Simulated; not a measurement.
## AlClO (Pmmn):H_i (+1), local modes and isotope shifts

Which modes are local to H_i in AlClO (Pmmn), and how do they shift with mass?

Program: an electronic-structure code. Level of theory: plane-wave PAW DFT, PBEsol; finite-displacement force constants among the atoms nearest to a defect, the others at rest. Results are calculated unless marked as measured.

## 1. The structure

The cell holds 37 atoms: 12 Al, 12 Cl, 12 O and 1 H. Its edges and angles: a = 9.417 Å, b = 7.924 Å, c = 8.287 Å, α = 90.0°, β = 90.0°, γ = 66.7°. It derives from AlClO (space group Pmmn). Nearest the centre at fractional (0.594, 0.500, 0.566): Cl18 at 1.29 Å, H37 at 2.16 Å, Cl30 at 2.52 Å, Al25 at 2.90 Å, Cl20 at 2.94 Å, Cl31 at 2.96 Å, Cl17 at 3.58 Å, O22 at 3.70 Å. The cell carries charge +1.

The cell's shortest repeat is 7.9 Å.

## 2. Vibrational modes, charge +1

Forces under small displacements give the force constants. A mode that lives on the defect needs only the atoms around it, at up to six displacements each.

The 5 atoms nearest to the defect's light atom are displaced in turn, the others stay at rest.

Input file phon.qp1/input.yaml:

```yaml
crystal:
  lattice:
    - [9.41655367, 0.0, 0.0]
    - [3.13885122, 7.27573412, 0.0]
    - [0.0, 0.0, 8.28747699]
  atoms:
    - { symbol: Al, position: [0.00598201151, 0.49141913553, 0.89814322237] }
    - { symbol: Al, position: [0.16678738703, -0.00841683921, 0.90291039754] }
    - { symbol: Al, position: [0.0866345057, 0.74188861546, 0.09967252693] }
    - { symbol: Al, position: [0.25523899915, 0.24066374511, 0.09634448165] }
    - { symbol: Cl, position: [0.00664785959, -0.00599797422, 0.69635807297] }
    - { symbol: Cl, position: [0.17814647019, 0.48028900812, 0.69585528446] }
    - { symbol: Cl, position: [0.09234500659, 0.23620723598, 0.29930409999] }
    - { symbol: Cl, position: [0.25792603082, 0.74020342428, 0.29644345317] }
    - { symbol: O, position: [0.08997670558, 0.24074809311, 0.94935331778] }
    - { symbol: O, position: [0.25418549369, 0.74202317671, 0.94858948094] }
    - { symbol: O, position: [0.004505793, -0.00769532934, 0.04624960549] }
    - { symbol: O, position: [0.171624181, 0.49150425353, 0.04522481369] }
    - { symbol: Al, position: [0.3332450824, 0.49235975146, 0.90304315319] }
    - { symbol: Al, position: [0.51170151758, -0.00811049653, 0.90232073856] }
    - { symbol: Al, position: [0.42275567359, 0.74220492367, 0.09434404749] }
    - { symbol: Al, position: [0.590239321, 0.24331858421, 0.09591346409] }
    - { symbol: Cl, position: [0.35094949756, -0.04081857082, 0.68080825304] }
    - { symbol: Cl, position: [0.49386543909, 0.52656600974, 0.67848706604] }
    - { symbol: Cl, position: [0.42281262788, 0.24221556073, 0.29519821006] }
    - { symbol: Cl, position: [0.58778512806, 0.74368842683, 0.29651147685] }
    - { symbol: O, position: [0.42268041861, 0.242177842, 0.94628266571] }
    - { symbol: O, position: [0.59134630799, 0.74215222406, 0.94861721128] }
    - { symbol: O, position: [0.33999864966, -0.00861746849, 0.03549560448] }
    - { symbol: O, position: [0.50556947245, 0.49283436255, 0.03469724386] }
    - { symbol: Al, position: [0.67922738077, 0.49273639257, 0.90368582398] }
    - { symbol: Al, position: [0.83958830803, -0.00716991851, 0.89775296526] }
    - { symbol: Al, position: [0.75879727267, 0.74275409742, 0.09968864227] }
    - { symbol: Al, position: [0.92292396878, 0.24198775427, 0.1006109124] }
    - { symbol: Cl, position: [0.6674155279, 0.0040280695, 0.69548131961] }
    - { symbol: Cl, position: [0.83872200316, 0.4903037502, 0.69670237861] }
    - { symbol: Cl, position: [0.75309614539, 0.24792908499, 0.29892834351] }
    - { symbol: Cl, position: [0.92261707491, 0.74259938378, 0.30198418827] }
    - { symbol: O, position: [0.75558201705, 0.24357009526, 0.94911128419] }
    - { symbol: O, position: [0.92275447064, 0.74213030177, 0.95036365679] }
    - { symbol: O, position: [0.67371805788, -0.00719753266, 0.04473916305] }
    - { symbol: O, position: [0.8411389577, 0.49199309758, 0.04663824756] }
    - { symbol: H, position: [0.42311661228, 0.73959279674, 0.67914878089] }
  host:
    repeats: [3, 1, 1]
    atoms:
      - { symbol: Al, position: [0.0, 0.5, 0.90070797] }
      - { symbol: Al, position: [0.5, 0.0, 0.90070797] }
      # ... 10 more atoms of the perfect host
total_charge: 1
basis:
  ecutwfc: 420
  xc_grid: 2
hamiltonian:
  xc: pbesol
kpoints:
  mp_grid: { grid: [1, 1, 1] }
scf:
  occupations: { method: fermi_dirac, width: 0.01 }
  max_iter: 100
output: {}
checkpoint:
  read: "../qp1.relax_smeared.run"
  write: "../phon.qp1.run"
  compress: false
  write_wavefunctions: false
  write_every: 100000
phonons:
  supercell: [1, 1, 1]
  displaced_sites: [9, 16, 17, 21, 36]
```

Launch:

```
$ dft run input.yaml --threads 4 --pin off --max-ram 7536MiB --backend cpu --events-out ev --progress --plain --runs-dir out
```

Numbers of over 12 decimals in the logs are rounded to 6 here.

What it wrote:

```text
[... repeated set-up lines and file paths are left out, and long positions are rounded to six places ...]
Engine: dft, aarch64-unknown-linux-gnu
Pseudopotentials: kind: paw
Pseudopotential: Al, paw, valence charge 3, recommended cutoff 420 eV (normal), Al.paw
Pseudopotential: Cl, paw, valence charge 7, recommended cutoff 420 eV (normal), Cl.paw
Pseudopotential: O, paw, valence charge 6, recommended cutoff 420 eV (normal), O.paw
Pseudopotential: H, paw, valence charge 1, recommended cutoff 420 eV (normal), H.paw
Functional definition: PBEsol
  exchange = pbesol_x
  correlation = pbesol_c
Crystal: 37 atoms, lattice volume = 567.794 Å³
Basis set: ecut = 420 eV, 11065 PW (Γ), exchange–correlation on 128×108×120 points (8 copies of the dense FFT grid, shifted against one another)
Bands: 133, of which v1, the nominal top of the filled ones, is band 96 counted from 1 (95 counted from 0)
Symmetry: 1 space group operations
k-points: 1
Non-local potential: Al, projectors of the file, l = 0: 2, l = 1: 2, l = 2: 1
Non-local potential: Cl, projectors of the file, l = 0: 2, l = 1: 2, l = 2: 2
Non-local potential: O, projectors of the file, l = 0: 2, l = 1: 2, l = 2: 1
Non-local potential: H, projectors of the file, l = 0: 2, l = 1: 1
PAW form: soft (Blöchl's): semilocal exchange-correlation on the pseudo side does not see the compensation charge
PAW frozen core: Al, regenerated for the run's functional, and the local potential with it (the file was generated under x = pbe(κ = 0.804, μ = 0.219515), c = pbe(β = 0.066725))
PAW frozen core: Cl, regenerated for the run's functional, and the local potential with it (the file was generated under x = pbe(κ = 0.804, μ = 0.219515), c = pbe(β = 0.066725))
PAW frozen core: O, regenerated for the run's functional, and the local potential with it (the file was generated under x = pbe(κ = 0.804, μ = 0.219515), c = pbe(β = 0.066725))
PAW one-centre angular grid: Al, 110 points (default); XC on 64 Gauss nodes
PAW one-centre angular grid: Cl, 110 points (default); XC on 64 Gauss nodes
PAW one-centre angular grid: O, 110 points (default); XC on 64 Gauss nodes
PAW one-centre angular grid: H, 110 points (default); XC on 64 Gauss nodes
Initial density: read from a saved state, or passed on in memory by an earlier SCF of this step, an earlier step, the calling program or the single point that the run made first
Stability of the state it starts from, as read at its close in the unpolarized treatment: not read negative (Ritz values of 1 − χ₀K, real part plus size of imaginary part, from 1.0 to 1.2, by its mixing steps under no symmetry)
Initial wavefunctions: those read from a saved state, or passed on in memory by an earlier step or the calling program
Functional: x = pbesol(κ = 0.804, μ = 0.123457), c = pbesol(β = 0.046)
iter 1 solved again at ethr=6.94e-12 eV; its pass at ethr=3.10e-3 eV (dr2=1.33e-8 eV) is discarded
SCF iter   1: F=—  HF=-25829.764255 eV  |F-HF|=—  |Δ(HF+E_count)|=         —  Δρ=1.54e-6  dr2=1.34e-8  ethr=6.94e-12  ⟨swp⟩=2.0  Hψ=370  notcnv=0
preconditioner: auto → Resta (q_TF=auto, 2.277 Å⁻¹)  ε∞=3.2  [insulator: Δε(μ)=5.593 eV  Ē_g=14.402 eV  σ=0.010 eV  W_gap=1.00  n_scr=110 (ndim 8)  ℏωp=21.6 eV  f_vac=0.104  D(μ)=0.00/eV (n_scr^D=0)  ε∞_Penn≈3.2]
SCF iter   2: F=—  HF=-25829.764255 eV  |F-HF|=—  |Δ(HF+E_count)|=   3.27e-9  Δρ=5.97e-7  dr2=3.38e-9  ethr=6.94e-12  ⟨swp⟩=2.0  Hψ=216  notcnv=0
SCF iter   3: F=—  HF=-25829.764255 eV  |F-HF|=—  |Δ(HF+E_count)|=   2.64e-9  Δρ=3.57e-7  dr2=1.49e-9  ethr=1.76e-12  ⟨swp⟩=2.0  Hψ=173  notcnv=0
SCF iter   4: F=-25829.764255 eV  HF=-25829.764255 eV  |F-HF|=2.55e-11  |Δ(HF+E_count)|=   2.37e-9  Δρ=1.05e-7  dr2=5.94e-11  ethr=1.00e-12  ⟨swp⟩=4.0  Hψ=515  notcnv=0
SCF 1 converged in 4 iterations: F = -25829.764255 eV  dr2 = 5.94e-11
[...]
SCF 2 converged in 9 iterations: F = -25829.764220 eV  dr2 = 1.39e-12
[...]
SCF 8 converged in 9 iterations: F = -25829.764232 eV  dr2 = 5.99e-13
[...]
SCF 9 converged in 8 iterations: F = -25829.764241 eV  dr2 = 1.82e-12
[...]
SCF 10 converged in 9 iterations: F = -25829.764230 eV  dr2 = 1.99e-12
[...]
SCF 11 converged in 7 iterations: F = -25829.764232 eV  dr2 = 1.79e-12
[...]
SCF 12 converged in 9 iterations: F = -25829.764217 eV  dr2 = 2.04e-12
[...]
SCF 13 converged in 8 iterations: F = -25829.764256 eV  dr2 = 1.72e-12
[...]
SCF 14 converged in 8 iterations: F = -25829.764268 eV  dr2 = 4.69e-12
[...]
SCF 27 converged in 7 iterations: F = -25829.764219 eV  dr2 = 1.67e-12
[...]
eigensolver tolerance schedule calibrated: the retry pair's looser diagonalisation under-reported the residual by θ = 0.65 (0.12/decade); [...]
[...]
SCF 28 converged in 9 iterations: F = -25829.764168 eV  dr2 = 1.83e-12
[...]
SCF 29 converged in 8 iterations: F = -25829.764171 eV  dr2 = 1.77e-12
[...]
SCF 30 converged in 9 iterations: F = -25829.764222 eV  dr2 = 2.80e-12
[...]
SCF 31 converged in 7 iterations: F = -25829.764222 eV  dr2 = 2.40e-12
SCF converged after 4 iterations
Free energy (F): -25829.764255 eV
Harris-Foulkes:  -25829.764255 eV  (|F-HF|=2.55e-11)
Internal energy: -25829.764255 eV  (E = F + TS)
E sigma→0 (E₀):  -25829.764255 eV
Fermi energy:    5.825726 eV
--- Per-component energies (eV) ---
  E_band       = -520.368768
  E_kinetic    = 4391.556094
  E_local      = -11833.681327  (includes V_loc(G=0)·N_el)
  E_nonlocal   = 1034.574072
  E_hartree    = 4646.488934
  E_xc         = -2642.496295
  E_vxc        = -2960.769770  (∫ρ·V_xc dr)
  E_paw        = -14991.063946  (= ΣΔE_a)
  E_vpaw       = -445.055708  (= ΣTr[D̂ρ^β])
  E_aug_tail   = 0.030148  (compensation charges beyond the density's cutoff)
  E_ewald      = -6436.766242
  E_core_change = 1.594309  (= ΣΔE_core)
  E_smearing   = -0.000000  (= −TS)
  E_closure    = 0.000000  (closes the sum)
  E_deformation_potential = 12.063537  (in the stress; not in F)
  Σ components = -25829.764255   (vs F -25829.764255, Δ=0.00e0)
--- Forces (eV/Å), atoms counted from 1 ---
  atom   1  Al    -0.00068408     0.00141190     0.00394649
  atom   2  Al    -0.00218279    -0.00084406     0.00475569
  [... 5 atoms left out ...]
  atom   8  Cl    -0.00026919     0.00040467     0.00270656
  [... 4 atoms left out ...]
  atom  13  Al    -0.00234289    -0.00000863     0.00533103
  [... 3 atoms left out ...]
  atom  17  Cl    -0.00168851    -0.00032116    -0.00762785
  atom  18  Cl    -0.00165949     0.00144411    -0.00159449
  [... 1 atom left out ...]
  atom  20  Cl    -0.00122075     0.00021759    -0.00149334
  [... 1 atom left out ...]
  atom  22  O      0.00074482    -0.00062185     0.00000189
  [... 2 atoms left out ...]
  atom  25  Al     0.00233262    -0.00321027     0.00338607
  [... 4 atoms left out ...]
  atom  30  Cl    -0.00047144    -0.00206942    -0.00155632
  atom  31  Cl     0.00038675     0.00077921    -0.00057744
  [... 5 atoms left out ...]
  atom  37  H      0.00809395     0.00133470    -0.00180086
  max |Σ_I F_I| component: 6.61e-5 eV/Å
--- Band table (eV) ---
  k-point 0: bands = ["-15.8500", "-14.9876", "-14.9792", "-14.6922", [... 125 left out ...] "13.2822", "13.3174", "13.5115", "13.7318"]
--- Phonons: 30 displaced members + reference (amplitude 0.0025 Å, Σ member SCF iterations 243) ---
  symmetry images taken by strict's conditions (phonons.symmetry_images: auto; settled by no image being taken that strict refuses)
  force constants formed among 5 of 37 sites (O 9, Cl 16, Cl 17, O 21, H 36); the other 32 at rest. The modes move the named sites alone.
  the frequencies, the zero-point energy and the sums are of the block with the acoustic sum rule laid on its rows. Row sums over every site: 1.9e-4 eV/Å² at the most
  transpose residual: 3.6e-5 eV/Å²
  largest component of a force at the reference: 8.1e-3 eV/Å on a named site, 5.7e-3 eV/Å on a site at rest
  frequencies among the named sites at Γ of the cell (cm⁻¹): 94.61 160.63 191.84 200.36 203.69 320.20 404.89 424.14 429.88 452.77 674.05 680.83 814.19 845.87 992.92
  unstable modes among the named sites: 0
  frequencies as built, with no sum rule (cm⁻¹): 94.61 160.63 191.85 200.36 203.69 320.20 404.89 424.13 429.88 452.77 674.05 680.83 814.19 845.88 992.91
  zero-point energy: 0.427180 eV/cell   skipped modes (ω ≤ 0): 0
  not written: the harmonic force-constant file, the file of eigenvectors (these modes' are written with the force constants), the density of states and the dispersion, which are of every site
```

It took 45 s on 4 threads of Arm Neoverse V2, shared host; peak memory 0.61 GiB; 2.8 min of CPU time.

The column dr2 measures how far the density is from self-consistency, as an energy; F and HF (Harris–Foulkes) agree once it is small.

Frequencies (cm⁻¹): 95, 161, 192, 200, 204, 320, 405, 424, 430, 453, 674, 681, 814, 846, 993.

The highest modes, neighbours within 0.3 cm⁻¹ together, with the atoms that hold the largest share of the mass-weighted motion:

```tsv
mode (cm⁻¹)	modes	mostly on	share
993	1	H37	0.96
846	1	H37	0.98
814	1	H37	0.98
681	1	2 O atoms	0.98
674	1	2 O atoms	1.00
453	1	2 O atoms	1.00
430	1	2 O atoms	0.99
424	1	2 O atoms	1.00
405	1	2 O atoms	0.99
320	1	2 Cl atoms	0.99
204	1	2 Cl atoms	1.00
200	1	2 Cl atoms	0.98
```

Displacements in the mode at 993 cm⁻¹, the longest set to 1:

```tsv
atom	x	y	z
H37	0.00	-1.00	0.00
O22	0.00	0.02	0.00
O10	0.00	0.02	0.00
Cl18	0.00	0.02	0.01
```

The same force constants with one atom's mass changed (harmonic; one of equivalent atoms and modes; a selection: the three modes with most weight on each atom were tried, and rows pass where the shift fits the atom's share). 0.113 u is the muon, whose zero-point motion makes the harmonic value poor.

```tsv
atom	mass (u)	new mass (u)	mode (cm⁻¹)	with the new mass (cm⁻¹)	old over new
Cl18	35.450	36.966	320	317	1.010
Cl17	35.450	36.966	204	201	1.013
Cl17	35.450	36.966	200	198	1.013
Cl18	35.450	36.966	192	189	1.016
Cl18	35.450	36.966	161	159	1.013
Cl17	35.450	36.966	95	94	1.011
H37	1.008	0.113	993	2911	0.341
H37	1.008	0.113	846	2504	0.338
H37	1.008	0.113	814	2410	0.338
H37	1.008	2.014	993	733	1.354
H37	1.008	2.014	846	604	1.400
H37	1.008	2.014	814	581	1.401
H37	1.008	3.016	846	500	1.691
H37	1.008	3.016	814	480	1.695
```

## 3. Results

| Property | Result |
| --- | --- |
| atoms displaced | 5 |
| highest modes | 993, 846, 814, 681 cm⁻¹ |
| highest mode lies on | H37, share 0.96 |

The highest mode among the displaced atoms lies at 993 cm⁻¹, with a share of 0.96 on H37. More than 3 % above the host's highest zone-centre mode (784 cm⁻¹, from a linear-response run of the host's unit cell, which may be at another functional or a lower cutoff, so it is good to some per cent) lie 993 cm⁻¹ (H37), 846 cm⁻¹ (H37), 814 cm⁻¹ (H37). A mode above the host's spectrum can't spread into the crystal, and holding atoms can only lower the highest mode, so that one is local unless the host has higher modes off the zone centre. In the relaxed cell the nearest neighbours of H37 are Cl18 at 1.55 Å, Cl17 at 1.60 Å and O10 at 2.74 Å. Deuterium moves the 993 cm⁻¹ mode to 733 cm⁻¹, a ratio of 1.354 against √2 = 1.414 for a hydrogen on a fixed wall. The deuterium mode falls into the host's spectrum, where it can mix. Limits: harmonic modes at zero temperature, the far atoms held, one cell of 37 atoms sampled at the zone centre, and PBEsol's own bond lengths, which move frequencies by a few per cent.

[Logs are printed without paths, hosts, clocks, repeated set-up lines and the standing remarks that a program may print on its own settings, such as how far it seeks lower states.]

[Hosts, paths, dates, database ids (printed as entryN), source tags and the programs' standing remarks are cut or masked in the printed files.]

[For some hosts the program warned that the k-mesh of the response run may be too coarse for force constants and the static dielectric constant; such warnings are not shown here.]
